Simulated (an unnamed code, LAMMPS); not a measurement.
## Water on graphene, from a frame at 300 K (101 atoms): geometry optimisation

How does water on graphene, from a frame at 300 K (101 atoms) relax, and what do bonds, charges and levels look like afterwards?

Main program and level: unnamed code; Kohn-Sham DFT, PBE+D3(BJ), PAW (set soft_2), plane waves.

This is a report of a sequence of runs, with most program output left out.

### Step 1. Set-up

The cell holds 101 atoms: 32 C, 23 O and 46 H. Cell: a = 9.840 Å, b = 8.522 Å, c = 19.930 Å, α = 90.0°, β = 90.0°, γ = 90.0°. It derives from C (1 layer(s) of graphene, 4 x 2 rectangular cells, a = 2.46 A). 23 H2O placed at random, at 0.997 g/cm³, on a fixed slab of 1 layer(s) of graphene, 4 x 2 rectangular cells, a = 2.46 Å, under 10 Å of vacuum; overlaps pushed apart, then 10 ps at 400 K with SPC/E water (Berendsen, Grigera and Straatsma, J. Phys. Chem. 91, 6269 (1987)); UFF radii (Rappe et al., J. Am. Chem. Soc. 114, 10024 (1992)) and scaled formal charges on the fixed solid. Snapshot after 20 ps at 300 K and fixed volume. Regions: solid, 32 atoms (32 C); liquid, 69 atoms (23 O and 46 H). Vacuum lies along c.

Limits known from the start: The network of contacts between molecules at the start is that of the classical potential that made the cell.

### Step 2. How the cell was made

A classical potential makes the cell.

This step: classical MD, SPC/E water (Berendsen, Grigera and Straatsma, J. Phys. Chem. 91, 6269 (1987)); UFF radii (Rappe et al., J. Am. Chem. Soc. 114, 10024 (1992)) and scaled formal charges on the fixed solid (LAMMPS 22 Jul 2025 - Update 4).

in.lmp

```
# water on graphene
units real
atom_style full
boundary p p p
bond_style harmonic
angle_style harmonic
dihedral_style opls
improper_style harmonic
special_bonds lj 0 0 0.5 coul 0 0 0.75
read_data data.lmp
group solid id <= 32
group liq subtract all solid
fix hold solid setforce 0 0 0
neigh_modify exclude group solid solid
neigh_modify delay 0 every 1 check yes one 4000
comm_modify cutoff 12.0
timestep 0.5
thermo_style custom step time temp pe press density
compute tl liq temp
thermo_modify temp tl
thermo_modify norm yes
# push overlapping molecules apart
pair_style soft 2.6
pair_coeff * * 0.0
variable a equal ramp(1,60)
fix ad all adapt 1 pair soft a * * v_a
velocity liq create 400 683333 mom yes dist gaussian
fix lim liq nve/limit 0.03
fix lan liq langevin 400 400 50 683334 zero yes
thermo 1000
run 3000 post no
unfix ad
pair_style lj/cut/coul/long 7.7
pair_modify mix arithmetic
# [... 22 lines left out ...]
compute msd liq msd com yes
thermo 5000
fix md liq nvt temp 300 300 100
run 20000 post no
print "== T300: mean square displacement over the hold $(c_msd[4]:%.2f) A^2"
unfix md
uncompute msd
write_dump all custom T300.dump id type xs ys zs modify sort id
```

Started as:

```bash
$ lmp -in in.lmp -log none -nocite
```

The input also reads data.lmp (atoms, bonds and types; not printed here).

### Step 3. Single point at the start

The forces at the start show how far the geometry lies from a minimum of this functional.

input.yaml

```yaml
crystal:
  lattice:
    - [9.84, 0.0, 0.0]
    - [0.0, 8.52169, 0.0]
    - [0.0, 0.0, 19.92991]
  atoms:
    - { symbol: C, position: [0.0, 0.0, 0.0] }
    - { symbol: C, position: [0.125, 0.08333, 0.0] }
    - { symbol: C, position: [0.125, 0.25, 0.0] }
    - { symbol: C, position: [0.0, 0.33334, 0.0] }
    - { symbol: C, position: [0.0, 0.5, 0.0] }
    - { symbol: C, position: [0.125, 0.58334, 0.0] }
    - { symbol: C, position: [0.125, 0.75, 0.0] }
    - { symbol: C, position: [0.0, 0.83333, 0.0] }
    - { symbol: C, position: [0.25, 0.0, 0.0] }
    - { symbol: C, position: [0.375, 0.08333, 0.0] }
    - { symbol: C, position: [0.375, 0.25, 0.0] }
    - { symbol: C, position: [0.25, 0.33334, 0.0] }
    - { symbol: C, position: [0.25, 0.5, 0.0] }
    - { symbol: C, position: [0.375, 0.58334, 0.0] }
    - { symbol: C, position: [0.375, 0.75, 0.0] }
    - { symbol: C, position: [0.25, 0.83333, 0.0] }
    - { symbol: C, position: [0.5, 0.0, 0.0] }
    - { symbol: C, position: [0.625, 0.08333, 0.0] }
    - { symbol: C, position: [0.625, 0.25, 0.0] }
    - { symbol: C, position: [0.5, 0.33334, 0.0] }
    - { symbol: C, position: [0.5, 0.5, 0.0] }
    - { symbol: C, position: [0.625, 0.58334, 0.0] }
    - { symbol: C, position: [0.625, 0.75, 0.0] }
    - { symbol: C, position: [0.5, 0.83333, 0.0] }
    - { symbol: C, position: [0.75, 0.0, 0.0] }
    - { symbol: C, position: [0.875, 0.08333, 0.0] }
    - { symbol: C, position: [0.875, 0.25, 0.0] }
    - { symbol: C, position: [0.75, 0.33334, 0.0] }
    - { symbol: C, position: [0.75, 0.5, 0.0] }
    - { symbol: C, position: [0.875, 0.58334, 0.0] }
    - { symbol: C, position: [0.875, 0.75, 0.0] }
    - { symbol: C, position: [0.75, 0.83333, 0.0] }
    - { symbol: O, position: [0.90976, 0.30269, 0.47706] }
    - { symbol: H, position: [0.97898, 0.21829, 0.47017] }
    - { symbol: H, position: [0.82116, 0.25427, 0.4903] }
    - { symbol: O, position: [0.63186, 0.90663, 0.30033] }
    - { symbol: H, position: [0.61218, 0.7926, 0.29354] }
    - { symbol: H, position: [0.67939, 0.92165, 0.34421] }
    - { symbol: O, position: [0.91169, 0.86275, 0.27696] }
    - { symbol: H, position: [0.91537, 0.75542, 0.25676] }
    - { symbol: H, position: [0.82504, 0.91539, 0.26353] }
    - { symbol: O, position: [0.3563, 0.2598, 0.34497] }
    - { symbol: H, position: [0.30659, 0.17046, 0.36632] }
    - { symbol: H, position: [0.41788, 0.21866, 0.30914] }
    - { symbol: O, position: [0.63623, 0.19509, 0.48721] }
    - { symbol: H, position: [0.63903, 0.26659, 0.44745] }
    - { symbol: H, position: [0.54377, 0.14722, 0.49099] }
    - { symbol: O, position: [0.38755, 0.73622, 0.1963] }
    - { symbol: H, position: [0.31423, 0.81211, 0.18388] }
    - { symbol: H, position: [0.3548, 0.62662, 0.18856] }
    - { symbol: O, position: [0.15863, 0.00702, 0.31145] }
    - { symbol: H, position: [0.20215, 0.98531, 0.26707] }
    - { symbol: H, position: [0.06908, 0.95182, 0.31389] }
    - { symbol: O, position: [0.20963, 0.97505, 0.16195] }
    - { symbol: H, position: [0.29697, 0.03412, 0.15747] }
    - { symbol: H, position: [0.13177, 0.04664, 0.1518] }
    - { symbol: O, position: [0.58305, 0.59738, 0.27526] }
    - { symbol: H, position: [0.50781, 0.65656, 0.25297] }
    - { symbol: H, position: [0.63817, 0.54162, 0.2405] }
    - { symbol: O, position: [0.77696, 0.55205, 0.1736] }
    - { symbol: H, position: [0.73962, 0.51774, 0.1293] }
    - { symbol: H, position: [0.87464, 0.58192, 0.16825] }
    - { symbol: O, position: [0.95492, 0.56127, 0.38078] }
    - { symbol: H, position: [0.87605, 0.62219, 0.39875] }
    - { symbol: H, position: [0.97738, 0.4738, 0.41233] }
    - { symbol: O, position: [0.02872, 0.65984, 0.17166] }
    - { symbol: H, position: [0.07759, 0.76146, 0.17854] }
    - { symbol: H, position: [0.09642, 0.5731, 0.16667] }
    - { symbol: O, position: [0.77472, 0.90725, 0.41937] }
    - { symbol: H, position: [0.77647, 0.99968, 0.45027] }
    - { symbol: H, position: [0.73975, 0.81337, 0.44403] }
    - { symbol: O, position: [0.44185, 0.16076, 0.1579] }
    - { symbol: H, position: [0.47928, 0.12469, 0.11388] }
    - { symbol: H, position: [0.5167, 0.16537, 0.19178] }
    - { symbol: O, position: [0.60445, 0.19385, 0.25983] }
    - { symbol: H, position: [0.70061, 0.23181, 0.25942] }
    - { symbol: H, position: [0.60061, 0.08714, 0.28063] }
    - { symbol: O, position: [0.22965, 0.55795, 0.32616] }
    [... 17 atom lines left out ...]
    - { symbol: O, position: [0.27686, 0.45738, 0.18193] }
    - { symbol: H, position: [0.2597, 0.44891, 0.23125] }
    - { symbol: H, position: [0.34418, 0.37566, 0.16806] }
    - { symbol: O, position: [0.12398, 0.08517, 0.45568] }
    - { symbol: H, position: [0.15198, 0.01297, 0.49274] }
    - { symbol: H, position: [0.1322, 0.02951, 0.4117] }
kpoints:
  mp_grid: { grid: [2, 2, 1] }
hamiltonian:
  xc: pbe
  dispersion: d3bj
scf:
  occupations: { method: fermi_dirac, width: 0.05 }
output:
  forces: true
  populations: true
  dos:
    method: { smearing: { sigma: 0.15 } }
    de: 0.1
    projected:
      site_lists:
        C: [C]
        H: [H]
        O: [O]
        solid: [0, 1, 2, 3, 4, 5, 6, 7, 8, 9, 10, 11, 12, 13, 14, 15, 16, 17, 18, 19, 20, 21, 22, 23, 24, 25, 26, 27, 28, 29, 30, 31]
        liquid: [32, 33, 34, 35, 36, 37, 38, 39, 40, 41, 42, 43, 44, 45, 46, 47, 48, 49, 50, 51, 52, 53, 54, 55, 56, 57, 58, 59, 60, 61, 62, 63, 64, 65, 66, 67, 68, 69, 70, 71, 72, 73, 74, 75, 76, 77, 78, 79, 80, 81, 82, 83, 84, 85, 86, 87, 88, 89, 90, 91, 92, 93, 94, 95, 96, 97, 98, 99, 100]
  eigenvalues: true
```

Started as:

```bash
$ dft run input.yaml --threads 4 --pin off --max-ram 8192MiB --backend cpu --events-out ev --progress --plain --runs-dir out
```

It took 63 s on 4 threads of Arm Neoverse V2, shared host; peak memory 7 GiB.

The run gave:

- free energy: -21824.0752 eV
- free energy per atom: -216.0800 eV/atom
- SCF cycles: 9
- r.m.s. force component: 0.4749 eV/Å
- longest force: 1.576 eV/Å
- Fermi energy: -0.929 eV
- spilling of the projection: 0.0109

The r.m.s. force component of 0.47 eV/Å sets the starting point.

Length of the force by element:

```tsv
element	coordination	atoms	mean length of the force (eV/Å)	spread	least	most
C	all	32	0.0431	0.0242	0.0129	0.106
H	all	46	1.05	0.308	0.419	1.54
O	all	23	0.682	0.302	0.249	1.58
```

### Step 4. Relaxation

With the cell held, the atoms are moved downhill towards a nearby minimum.

input.yaml, the sections that differ from step 3:

```yaml
output:
  forces: true
relax:
  f_tol: 0.05
  max_steps: 112
# crystal, kpoints, hamiltonian, scf: as in step 3
```

The job ended after 15 min (4 threads; peak memory 7 GiB; 59 min of CPU time).

Step by step (22 of 36):

```tsv
step	energy less that of the first step (eV)	largest force component (eV/Å)
1	0.0000	1.5455
3	-2.4711	1.7099
4	-3.0826	1.1383
6	-3.6313	0.7928
8	-3.9087	0.3649
9	-4.0182	0.3524
11	-4.1828	0.3515
13	-4.3343	0.2528
14	-4.4168	0.1914
16	-4.5078	0.3966
18	-4.5702	0.4286
19	-4.5859	0.6318
21	-4.6378	0.4414
23	-4.6606	1.8623
24	-4.7019	0.3844
26	-4.7631	0.1741
28	-4.8376	0.5824
29	-4.8814	0.5340
31	-4.8376	0.6140
33	-4.9464	0.0758
34	-4.9487	0.0943
36	-4.9502	0.0262
```

Relaxation steps 23, 31 were tried and not accepted.

The atoms that moved most (Å):

```tsv
atom	dx	dy	dz	length
H89	-0.894	0.761	-1.967	2.291
O81	-0.046	-0.273	-2.141	2.159
H82	-1.469	-0.049	-1.512	2.109
O87	-1.420	0.772	-1.054	1.929
H47	1.460	1.018	0.600	1.879
H88	-1.238	0.839	-0.973	1.785
H83	-0.065	-0.377	-1.686	1.729
H85	0.169	1.593	0.575	1.702
```

The relaxation changed the energy by -49.0 meV/atom, and atoms moved by 0.85 Å r.m.s., 2.3 Å at most.

### Step 5. Structure statistics after relaxation

Bonds before and after, by the cutoffs listed below:

```tsv
pair	bonds before	bonds after	mean before (Å)	mean after (Å)	spread before (Å)	spread after (Å)
H-O	46	46	1.000	0.993	0.000	0.011
C-C	48	48	1.420	1.420	0.000	0.001
```

Normalised to the volume that the atoms fill. Pair distribution functions g(r), in bins of 0.2 Å:

```tsv
r (Å)	total	H-H	H-C	H-O	C-C	C-O	O-O
0.90	2.78	0.00	0.00	13.40	0.00	0.00	0.00
1.10	0.99	0.00	0.00	4.78	0.00	0.00	0.00
1.30	0.00	0.00	0.00	0.00	0.00	0.00	0.00
1.50	2.39	2.38	0.00	0.00	18.85	0.00	0.00
1.70	1.07	1.17	0.00	3.96	0.00	0.00	0.00
1.90	0.31	0.30	0.00	1.21	0.00	0.00	0.00
2.10	0.44	2.14	0.00	0.00	0.00	0.00	0.00
2.30	0.57	2.75	0.00	0.00	0.00	0.00	0.00
2.50	1.55	1.23	0.09	0.06	12.50	0.00	0.00
2.70	0.51	0.43	0.12	0.05	0.00	0.00	7.17
2.90	0.92	0.50	0.10	1.12	4.80	0.00	1.32
3.10	0.74	1.08	0.14	2.25	0.00	0.00	0.16
3.30	0.89	1.00	0.25	2.69	0.00	0.36	0.00
3.50	0.83	1.63	0.43	1.43	0.00	0.22	0.75
3.70	1.51	1.85	0.32	1.59	5.40	0.53	1.56
3.90	0.85	1.58	0.38	1.22	0.00	0.51	1.71
4.10	0.80	1.18	0.46	1.21	0.00	0.46	2.00
4.30	1.17	1.23	0.36	1.17	4.20	0.51	1.33
4.50	0.65	1.20	0.32	0.89	0.00	0.30	1.60
4.70	0.67	1.13	0.46	0.82	0.00	0.33	1.54
4.90	0.95	0.89	0.33	1.12	3.16	0.42	1.03
5.10	1.02	1.11	0.53	1.27	2.92	0.36	0.53
5.30	0.74	1.06	0.41	1.43	0.00	0.47	0.76
5.50	0.63	0.92	0.52	0.99	0.00	0.42	0.46
5.70	0.80	1.07	0.50	0.98	1.19	0.49	0.71
5.90	0.64	1.00	0.53	0.78	0.00	0.48	1.06
6.10	0.84	1.02	0.47	0.74	2.01	0.51	1.25
6.30	0.68	0.80	0.55	0.92	0.00	0.57	1.52
```

Bonds by pair of elements; cutoffs follow the first minimum of g(r), held within bounds set by covalent radii, and pairs that aren't listed don't count as bonded:

```tsv
pair A-B	cutoff (Å)	bonds	mean length (Å)	spread (Å)	shortest (Å)	B about A	A about B
H-O	1.21	46	0.993	0.011	0.97	1	2
C-C	1.82	48	1.42	0.001	1.42	3	3
```

How many atoms have how many bonded neighbours:

```tsv
element	mean	1	2	3
C	3	0	0	32
H	1	46	0	0
O	2	0	23	0
```

Bond angles (no mean is given where the spread exceeds 20°):

```tsv
angle	count	mean (°)	spread (°)
C-C-C	96	120	0.1
H-O-H	23	105	2.5
```

Hydrogen bonds between water molecules (O–O under 3.5 Å, H–O···O angle under 30°):

```tsv
hydrogen bonds to other water	molecules
0	0
1	0
2	0
3	10
4	13
```

Counting bonds as in the table, all C atoms have 3, all H atoms have 1 and all O atoms have 2 bonded neighbours. The C-C-C angle averages 120° with a spread of 0.1°. The 23 water molecules hold 3.57 hydrogen bonds each to other water on average, with a mean O–O distance of 2.74 Å.

(Continued in part 2 of 2.)

[Logs are printed without paths, hosts, clocks, repeated set-up lines and the standing remarks that a program may print on its own settings, such as how far it seeks lower states.]

[Hosts, paths, dates, database ids (printed as entryN), source tags and the programs' standing remarks are cut or masked in the printed files.]
